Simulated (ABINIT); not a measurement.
BN (R3m), treated twice.

```
B N
1.0
     1.25112    0.72234    3.37293
    -1.25112    0.72234    3.37293
     0.00000   -1.44467    3.37293
B N
1 1
Cartesian
  0.0000 0.0000 10.1155
  0.0000 0.0000 3.3672
```

The cell and positions are those that the Materials Project relaxed with its own functionals (PBE, PBE+U or r2SCAN), kept fixed. This is not the form that BN usually takes at ambient conditions.

The first (ABINIT, G0W0 on LDA, norm-conserving files, 6×6×6 mesh, 104 bands, screening to 244.9 eV, Godby-Needs plasmon pole) moved the gap on the mesh from 4.13 eV to 5.89 eV.

Q: What gap does the second give (ABINIT, G0W0 on LDA, norm-conserving files, 6×6×6 mesh, 104 bands, screening to 244.9 eV, contour deformation)?

5.96 eV, that is +0.07 eV from the first. These two treatments agree here; that need not hold for other pole counts or grids.

A denser mesh or path gives a starting gap of 4.08 eV: the GW mesh misses a band edge, so its gaps are not the fundamental one.

Wall times in the study that this comes from, which may hold more runs than are used here (ABINIT, LDA, BN, 2 atoms, cutoff 36 Ha), all on 4 MPI ranks of Arm Neoverse V2, shared host:

| run | k-mesh | bands | screening cutoff | frequencies | wall time |
| --- | --- | --- | --- | --- | --- |
| SCF | 10×10×10 | – | – | – | 16 s |
| states at fixed density | 6×6×6 | 112 | – | – | 21 s |
| screening | 6×6×6 | 104 | 9 Ha | plasmon pole | 2 min |
| G0W0 self-energy | 6×6×6 | 104 | 9 Ha | plasmon pole | 15 min |
| screening | 6×6×6 | 104 | 9 Ha | – | 8.3 min |
| G0W0 self-energy | 6×6×6 | 104 | 9 Ha | contour deformation | 12 min |

Each time is that of one step. Some steps read the files of earlier runs, which need not all be listed here.

[Paths, hosts, dates, memory and timing lines, banners, echoed tables and standing remarks are left out of the program output.]

[Logs are printed without paths, hosts, clocks, repeated set-up lines and the standing remarks that a program may print on its own settings, such as how far it seeks lower states.]

[Runs of the session that timed out or met a known fault of the program may be left out.]

[Hosts, paths, dates, database ids (printed as entryN), source tags and the programs' standing remarks are cut or masked in the printed files.]

[G0W0 gaps are taken among the corrected bands and points alone; a level outside them can change the order at an edge.]

[Where the unnamed code stands beside ABINIT at settings called matched, ABINIT's density can come from a denser mesh and the files from another edition; pairs whose starting gaps differed by over 0.03 eV were left out, so agreement reads better than it is.]
